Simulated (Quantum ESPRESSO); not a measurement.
# GdCl3: parallel and opposed starts, part 2 of 2

A self-consistent run ends on one state, which hangs on the start. Several orders of GdCl3 are started in Quantum ESPRESSO and their energies compared.

Quantum ESPRESSO 7.5; PBE with U = 6 eV on Gd f (atomic projectors); plane waves with SSSP 1.3 efficiency PBE potentials, no spin-orbit coupling.

So far: Set-up; Run 1, typed as ferro ++.

### Step 3. Run 2, typed as antiferro +−

File pw.in:

```
&CONTROL
  calculation = 'scf'
  prefix = 'pwscf'
  outdir = './tmp'
  pseudo_dir = './pseudo'
  disk_io = 'nowf'
/
&SYSTEM
  ibrav = 0
  celldm(1) = 8
  nat = 8
  ntyp = 3
  ecutwfc = 50
  ecutrho = 400
  nbnd = 51
  occupations = 'smearing'
  smearing = 'fd'
  degauss = 0.00367493
  nspin = 2
  starting_magnetization(1) = 0.3889
  starting_magnetization(2) = -0.3889
  starting_magnetization(3) = 0
/
&ELECTRONS
  conv_thr = 1.6d-08
  electron_maxstep = 150
  mixing_beta = 0.3
/
ATOMIC_SPECIES
Gd1   157.2500 Gd.paw.z_18.atompaw.wentzcovitch.v1.2.upf
Gd2   157.2500 Gd.paw.z_18.atompaw.wentzcovitch.v1.2.upf
Cl     35.4500 cl_pbe_v1.4.uspp.F.UPF
CELL_PARAMETERS alat
   1.7392566819524    0.0000000000000    0.0000000000000
  -0.8696283409762    1.5062404702810    0.0000000000000
   0.0000000000000    0.0000000000000    0.9696657176986
ATOMIC_POSITIONS crystal
Gd1     0.3333333333    0.6666666667    0.2500000000
Gd2     0.6666666667    0.3333333333    0.7500000000
Cl      0.3900000000    0.3027000000    0.2500000000
Cl      0.0873000000    0.3900000000    0.7500000000
Cl      0.6973000000    0.0873000000    0.2500000000
Cl      0.6100000000    0.6973000000    0.7500000000
Cl      0.9127000000    0.6100000000    0.2500000000
Cl      0.3027000000    0.9127000000    0.7500000000
K_POINTS automatic
6 6 6 0 0 0
HUBBARD {atomic}
U Gd1-4f 6.0000
U Gd2-4f 6.0000
```

On the command line:

```
$ OMP_NUM_THREADS=1 mpirun -n 8 pw.x -nk 8 -in pw.in > pw.out
```

Output:

```text
[banner, memory and clock lines left out]
Program PWSCF v.7.5 starts

     file Gd.paw.z_18.atompaw.wentzcovitch.v1.2.upf: wavefunction(s)  6S 0P 5D 0D 4F 0F renormalized
     file Gd.paw.z_18.atompaw.wentzcovitch.v1.2.upf: wavefunction(s)  6S 0P 5D 0D 4F 0F renormalized
     Message from routine setup:
     using ibrav=0 with symmetry is DISCOURAGED, use correct ibrav instead

     bravais-lattice index     =            0
     lattice parameter (alat)  =       8.0000  a.u.
     unit-cell volume          =    1300.6187 (a.u.)^3
     number of atoms/cell      =            8
     number of atomic types    =            3
     number of electrons       =        78.00
     number of Kohn-Sham states=           51
     kinetic-energy cutoff     =      50.0000  Ry
     charge density cutoff     =     400.0000  Ry
     scf convergence threshold =      1.6E-08
     mixing beta               =       0.3000
     number of iterations used =            8  plain     mixing
     Exchange-correlation=  SLA  PW   PBX  PBC
                           (   1   4   3   4   0   0   0)
     Hubbard projectors: atomic
     Hubbard parameters of DFT+U (Dudarev formulation) in eV:
     U(Gd1-4f) =  6.0000
     U(Gd2-4f) =  6.0000

     Internal variables: lda_plus_u =T, lda_plus_u_kind = 0

     Internal variables: orbital_resolved =F, hub_pot_fix =F, apply_U = F

     celldm(1)=   8.000000  celldm(2)=   0.000000  celldm(3)=   0.000000
     celldm(4)=   0.000000  celldm(5)=   0.000000  celldm(6)=   0.000000

     crystal axes: (cart. coord. in units of alat)
               a(1) = (   1.739257   0.000000   0.000000 )
               a(2) = (  -0.869628   1.506240   0.000000 )
               a(3) = (   0.000000   0.000000   0.969666 )

     reciprocal axes: (cart. coord. in units 2 pi/alat)
               b(1) = (  0.574958  0.331952 -0.000000 )
               b(2) = (  0.000000  0.663905  0.000000 )
               b(3) = (  0.000000 -0.000000  1.031283 )

     PseudoPot. # 1 for Gd read from file:
     Gd.paw.z_18.atompaw.wentzcovitch.v1.2.upf
     Pseudo is Projector augmented-wave + core cor, Zval = 18.0

     PseudoPot. # 2 for Gd read from file:
     Gd.paw.z_18.atompaw.wentzcovitch.v1.2.upf
     Pseudo is Projector augmented-wave + core cor, Zval = 18.0

     PseudoPot. # 3 for Cl read from file:
     cl_pbe_v1.4.uspp.F.UPF
     Pseudo is Ultrasoft + core correction, Zval =  7.0

     atomic species   valence    mass     pseudopotential
     Gd1              18.00   157.25000     Gd( 1.00)
     Gd2              18.00   157.25000     Gd( 1.00)
     Cl                7.00    35.45000     Cl( 1.00)

     Starting magnetic structure
     atomic species   magnetization
     Gd1             0.389
     Gd2            -0.389
     Cl              0.000

      6 Sym. Ops. (no inversion) found ( 3 have fractional translation)

   Cartesian axes

     site n.     atom                  positions (alat units)
         1        Gd1    tau(   1) = (  -0.0000000   1.0041603   0.2424164  )
         2        Gd2    tau(   2) = (   0.8696283   0.5020802   0.7272493  )
         3        Cl     tau(   3) = (   0.4150736   0.4559390   0.2424164  )
         4        Cl     tau(   4) = (  -0.1873179   0.5874338   0.7272493  )
         5        Cl     tau(   5) = (   1.1368651   0.1314948   0.2424164  )
         6        Cl     tau(   6) = (   0.4545547   1.0503015   0.7272493  )
         7        Cl     tau(   7) = (   1.0569463   0.9188067   0.2424164  )
         8        Cl     tau(   8) = (  -0.2672368   1.3747457   0.7272493  )

     number of k points=    32  Fermi-Dirac smearing, width (Ry)=  0.0037
                       cart. coord. in units 2pi/alat
        k(    1) = (   0.0000000   0.0000000   0.0000000), wk =   0.0046296
        k(    2) = (   0.0000000   0.0000000   0.1718805), wk =   0.0092593
        k(    3) = (   0.0000000   0.0000000   0.3437611), wk =   0.0092593
        k(    4) = (   0.0000000   0.0000000  -0.5156416), wk =   0.0046296
        k(    5) = (   0.0000000   0.1106508   0.0000000), wk =   0.0277778
        [... 27 further k-points ...]

     Dense  grid:   175813 G-vectors     FFT dimensions: (  90,  90,  50)

     Smooth grid:    62123 G-vectors     FFT dimensions: (  64,  64,  36)

     Generating pointlists ...
     new r_m :   0.2748 (alat units)  2.1984 (a.u.) for type    1
     new r_m :   0.2748 (alat units)  2.1984 (a.u.) for type    2
     new r_m :   0.2748 (alat units)  2.1984 (a.u.) for type    3

     Initial potential from superposition of free atoms

     starting charge      77.9896, renormalised to      78.0000

     negative rho (up, down):  4.448E-02 4.448E-02

     STARTING HUBBARD OCCUPATIONS:

     =================== HUBBARD OCCUPATIONS ===================
     ------------------------ ATOM    1 ------------------------
     Tr[ns(  1)] (up, down, total) =   7.00000  0.00000  7.00000
     Atomic magnetic moment for atom   1 =   7.00000
     [... lines left out ...]
     ------------------------ ATOM    2 ------------------------
     Tr[ns(  2)] (up, down, total) =   0.00000  7.00000  7.00000
     Atomic magnetic moment for atom   2 =  -7.00000
     [... lines left out ...]
     Number of occupied Hubbard levels =   14.0000

     Atomic wfc used for Hubbard projectors are NOT orthogonalized

     Starting wfcs are   88 randomized atomic wfcs
     Checking if some PAW data can be deallocated...

     Self-consistent Calculation

     iteration #  1     ecut=    50.00 Ry     beta= 0.30
     Davidson diagonalization with overlap
     ethr =  1.00E-02,  avg # of iterations =  2.0

     =================== HUBBARD OCCUPATIONS ===================
     ------------------------ ATOM    1 ------------------------
     Tr[ns(  1)] (up, down, total) =   7.01114  0.03741  7.04855
     Atomic magnetic moment for atom   1 =   6.97373
     [... lines left out ...]
     ------------------------ ATOM    2 ------------------------
     Tr[ns(  2)] (up, down, total) =   0.03607  7.01105  7.04712
     Atomic magnetic moment for atom   2 =  -6.97498
     [... lines left out ...]
     Number of occupied Hubbard levels =   14.0957

     Threshold (ethr) on eigenvalues was too large:
     Diagonalizing with lowered threshold

     Davidson diagonalization with overlap
     ethr =  9.57E-04,  avg # of iterations =  1.7

     negative rho (up, down):  4.507E-02 4.507E-02

     total energy              =   -1568.74329970 Ry
     estimated scf accuracy    <       0.72583635 Ry

     total magnetization       =     0.00 Bohr mag/cell
     absolute magnetization    =    14.66 Bohr mag/cell

     iteration #  2     ecut=    50.00 Ry     beta= 0.30
     Davidson diagonalization with overlap
     ethr =  9.31E-04,  avg # of iterations =  1.8

     negative rho (up, down):  4.504E-02 4.503E-02

     total energy              =   -1568.96458392 Ry
     estimated scf accuracy    <       0.28592068 Ry

     total magnetization       =    -0.00 Bohr mag/cell
     absolute magnetization    =    14.74 Bohr mag/cell

     [... further iterations left out ...]

     iteration # 11     ecut=    50.00 Ry     beta= 0.30
     Davidson diagonalization with overlap
     ethr =  1.00E-10,  avg # of iterations =  3.2

     negative rho (up, down):  4.386E-02 4.386E-02

     total energy              =   -1569.03908807 Ry
     estimated scf accuracy    <       0.00000002 Ry

     total magnetization       =     0.00 Bohr mag/cell
     absolute magnetization    =    14.29 Bohr mag/cell

     iteration # 12     ecut=    50.00 Ry     beta= 0.30
     Davidson diagonalization with overlap
     ethr =  2.76E-11,  avg # of iterations =  3.6

     negative rho (up, down):  4.386E-02 4.386E-02

     Magnetic moment per site  (integrated on atomic sphere of radius R)
     atom   1 (R=0.275)  charge= 15.0493  magn=  6.9928
     atom   2 (R=0.275)  charge= 15.0493  magn= -6.9928
     atom   3 (R=0.275)  charge=  6.2388  magn=  0.0086
     atom   4 (R=0.275)  charge=  6.2388  magn= -0.0086
     atom   5 (R=0.275)  charge=  6.2388  magn=  0.0086
     atom   6 (R=0.275)  charge=  6.2388  magn= -0.0086
     atom   7 (R=0.275)  charge=  6.2388  magn=  0.0086
     atom   8 (R=0.275)  charge=  6.2388  magn= -0.0086

     End of self-consistent calculation

     =================== HUBBARD OCCUPATIONS ===================
     ------------------------ ATOM    1 ------------------------
     Tr[ns(  1)] (up, down, total) =   7.01081  0.04431  7.05511
     Atomic magnetic moment for atom   1 =   6.96650
     [... lines left out ...]
     ------------------------ ATOM    2 ------------------------
     Tr[ns(  2)] (up, down, total) =   0.04431  7.01081  7.05511
     Atomic magnetic moment for atom   2 =  -6.96650
     [... lines left out ...]
     Number of occupied Hubbard levels =   14.1102

     [... lines left out ...]
     the Fermi energy is     7.0216 ev

!    total energy              =   -1569.03908808 Ry
     estimated scf accuracy    <          3.3E-09 Ry
     smearing contrib. (-TS)   =      -0.00000000 Ry
     internal energy E=F+TS    =   -1569.03908808 Ry

     The total energy is F=E-TS. E is the sum of the following terms:
     one-electron contribution =    -339.38375146 Ry
     hartree contribution      =     209.12891797 Ry
     xc contribution           =    -104.16876992 Ry
     ewald contribution        =    -403.57523501 Ry
     Hubbard energy            =       0.01462704 Ry
     one-center paw contrib.   =    -931.05487671 Ry

     total magnetization       =    -0.00 Bohr mag/cell
     absolute magnetization    =    14.29 Bohr mag/cell

     convergence has been achieved in  12 iterations
```

Run time: 6 min. Hardware: 8 MPI ranks of Intel Xeon at 2.50GHz (Skylake/Cascade Lake), shared host; peak memory 3.5 GiB.

Spin moment in the atom's sphere by atom:

```csv
atom,spin moment in the atom's sphere (μB)
Gd1,6.99
Gd2,-6.99
Cl3,0.01
Cl4,-0.01
Cl5,0.01
Cl6,-0.01
Cl7,0.01
Cl8,-0.01
```

This step gave:

* smearing term TS: 2.24e-17 eV
* magnetization: 0 μB
* absolute magnetization: 14.29 μB
* final state: antiferromagnetic

Spin density in the ab plane at fractional z = 0.250, with atoms of Gd and Cl within 0.2 Å of it.

Values in units of 1e0 e/Å³, 11 rows by 16 columns, each cell a mean:
```
0.0 0.0 0.0 0.0 0.0 0.0 0.0 0.0 0.0 0.0 0.0 0.0 0.0 0.0 0.0 0.0
0.0 0.0 0.0 0.0 0.0 0.0 0.0 0.0 0.0 0.0 0.0 0.0 0.0 0.0 0.0 0.0
0.0 0.0 0.0 0.0 0.3 2.0 2.4 0.5 0.0 0.0 0.0 0.0 0.0 0.0 0.0 0.0
0.0 0.0 0.0 0.4 4.1 8.9 4.6 0.5 0.0 0.0 0.0 0.0 0.0 0.0 0.0 0.0
0.0 0.0 0.0 0.6 2.8 2.7 0.5 0.0 0.0 0.0 0.0 0.0 0.0 0.0 0.0 0.0
0.0 0.0 0.0 0.0 0.1 0.0 0.0 0.0 0.0 0.0 0.0 0.0 0.0 0.0 0.0 0.0
0.0 0.0 0.0 0.0 0.0 0.0 0.0 0.0 0.0 0.0 0.0 0.0 0.0 0.0 0.0 0.0
0.0 0.0 0.0 0.0 0.0 0.0 0.0 0.0 0.0 0.0 0.0 0.0 0.0 0.0 0.0 0.0
0.0 0.0 0.0 0.0 0.0 0.0 0.0 0.0 0.0 0.0 0.0 0.0 0.0 0.0 0.0 0.0
0.0 0.0 0.0 0.0 0.0 0.0 0.0 0.0 0.0 0.0 0.0 0.0 0.0 0.0 0.0 0.0
0.0 0.0 0.0 0.0 0.0 0.0 0.0 0.0 0.0 0.0 0.0 0.0 0.0 0.0 0.0 0.0
```
Columns run along a (7.4 Å), rows up along b (7.4 Å). Atoms in or near the plane, at fractional coordinates: Gd at (0.33, 0.67), Cl at (0.39, 0.30), Cl at (0.70, 0.09), Cl at (0.91, 0.61).

Valence density in the ab plane at fractional z = 0.250, with atoms of Gd and Cl within 0.2 Å of it. It is the smooth field of the valence electrons, not physical close to the nuclei.

Ten steps, logarithmic in the rise over the least value, from '_' (0 e/Å³) to '@' (12 e/Å³), each cell a mean:
```
::::::::::::::::::----==++++++==----::::::
::::::::::::::::--------====------::::::::
::::::::::::------------------::::::::::::
--------::----========------::::::::::----
==----------++**##**==----::::::::::----==
++==------++##@@%%##==--::::::::----==++++
++==----==##@@@@@@**==--::::::::--==++****
++==----**%%@@@@##++----::::::--==++++::++
++==--==**##%%##++------::::----==++++==**
==------++****==----------------==++****++
----------==--------------------==++++====
--::::----------==++====--------======----
::::::::----==++++**++==----------------::
::::::::----++**++++++==--------------::::
::::::::--==++++__++++==----------------::
::::::----==**++++++==--------======----::
::::::----==++++++==------====++++==----::
::::::----========--------++++++**++==--::
::::::::----------------==**====**++----::
::::::::::------::::--==++**--++++==--::::
::::::::::::::::::----==++****++==----::::
```
Columns run along a (7.4 Å), rows up along b (7.4 Å). Atoms in or near the plane, at fractional coordinates: Gd at (0.33, 0.67), Cl at (0.39, 0.30), Cl at (0.70, 0.09), Cl at (0.91, 0.61).

### Step 4. Start 3: no spin polarisation

pw.in: that of step 3 with these lines changed.

```diff
@@ -11,3 +11,3 @@
   nat = 8
-  ntyp = 3
+  ntyp = 2
   ecutwfc = 50
@@ -18,6 +18,2 @@
   degauss = 0.00367493
-  nspin = 2
-  starting_magnetization(1) = 0.3889
-  starting_magnetization(2) = -0.3889
-  starting_magnetization(3) = 0
 /
@@ -29,4 +25,3 @@
 ATOMIC_SPECIES
-Gd1   157.2500 Gd.paw.z_18.atompaw.wentzcovitch.v1.2.upf
-Gd2   157.2500 Gd.paw.z_18.atompaw.wentzcovitch.v1.2.upf
+Gd    157.2500 Gd.paw.z_18.atompaw.wentzcovitch.v1.2.upf
 Cl     35.4500 cl_pbe_v1.4.uspp.F.UPF
@@ -37,4 +32,4 @@
 ATOMIC_POSITIONS crystal
-Gd1     0.3333333333    0.6666666667    0.2500000000
-Gd2     0.6666666667    0.3333333333    0.7500000000
+Gd      0.3333333333    0.6666666667    0.2500000000
+Gd      0.6666666667    0.3333333333    0.7500000000
 Cl      0.3900000000    0.3027000000    0.2500000000
@@ -48,3 +43,2 @@
 HUBBARD {atomic}
-U Gd1-4f 6.0000
-U Gd2-4f 6.0000
+U Gd-4f 6.0000
```

Output:

```text
     [... lines left out ...]
Program PWSCF v.7.5 starts
     [... lines left out ...]
     number of atoms/cell      =            8
     [... lines left out ...]
     number of electrons       =        78.00
     number of Kohn-Sham states=           51
     kinetic-energy cutoff     =      50.0000  Ry
     charge density cutoff     =     400.0000  Ry
     scf convergence threshold =      1.6E-08
     [... lines left out ...]
     12 Sym. Ops., with inversion, found ( 6 have fractional translation)
     [... lines left out ...]
     number of k points=    32  Fermi-Dirac smearing, width (Ry)=  0.0037
     [... lines left out ...]
     iteration # 64     ecut=    50.00 Ry     beta= 0.30
     [... lines left out ...]
     Tr[ns(  1)] =   7.40824
     [... lines left out ...]
     Tr[ns(  2)] =   7.40824
     [... lines left out ...]
     the Fermi energy is     5.2912 ev
!    total energy              =   -1567.18552892 Ry
     estimated scf accuracy    <          1.1E-09 Ry
     smearing contrib. (-TS)   =      -0.01080622 Ry
     [... lines left out ...]
     convergence has been achieved in  64 iterations
```

Wall time 12 min (8 MPI ranks); peak memory 2.9 GiB; 1.6 h of CPU time.

Numbers from this step:

```
smearing term TS : 0.1470 eV
final state      : non-magnetic (no spin polarisation)
```

### Step 5. Energies of the orders

An order is kept where moments of 0.15 μB or more survive with the typed signs; meshes match where a doubled cell samples the same k points as the first cell.

Orders:

```csv
start,final state,typed order kept,energy over the lowest (meV a seeded atom),largest site moment (μB),net moment (μB a cell of the first run),mesh matched,CPU time (s)
ferro ++,ferromagnetic,yes,0,6.994,14,yes,2821
antiferro +-,antiferromagnetic,yes,0.8591,6.993,0,yes,2865
no spin polarisation,non-magnetic,-,12610,0,0,yes,5895
```

### Step 6. Occupations of the corrected shells in the lowest state

Occupations of the Hubbard shells:

```csv
block,type,shell,spin,electrons,occupation numbers
1,Gd,4f,up,7.011,1.002 1.002 1.002 1.002 1.002 1.002 1.002
1,Gd,4f,down,0.0444,0.003 0.003 0.007 0.007 0.008 0.008 0.008
2,Gd,4f,up,7.011,1.002 1.002 1.002 1.002 1.002 1.002 1.002
2,Gd,4f,down,0.0444,0.003 0.003 0.007 0.007 0.008 0.008 0.008
```

### Step 7. What came out

```yaml
lowest_state_found: ferromagnetic (from ferro ++)
largest_site_moment: 6.99 μB
next_state_with_moments: antiferromagnetic, 0.859 meV a seeded atom higher
state_without_moments_under_the_same_u: 12610 meV a seeded atom higher
```

What this shows: The two lowest states lie so close that the mesh, the smearing, the functional or spin–orbit coupling could swap them. Under a U the spinless run pays the Hubbard penalty of a partly filled shell, so its energy overstates what forming the moments gains. Only these 3 starts were compared; other wavevectors, canted and longer-period orders were not. The 4f shell is half filled, so the spin-only picture is fair. In another run degenerate orbitals of a corrected shell are partly filled, so under the U its energy may be too high.

[Logs and program files are shortened in this print: banners, set-up blocks, solver, clock and traceback lines can be left out without a mark of their own.]

[Logs are printed without paths, hosts, clocks, repeated set-up lines and the standing remarks that a program may print on its own settings, such as how far it seeks lower states.]

[Hosts, paths, dates, database ids (printed as entryN), source tags and the programs' standing remarks are cut or masked in the printed files.]

[Where a cell is said to come from a database of computed structures, the database is the Materials Project.]
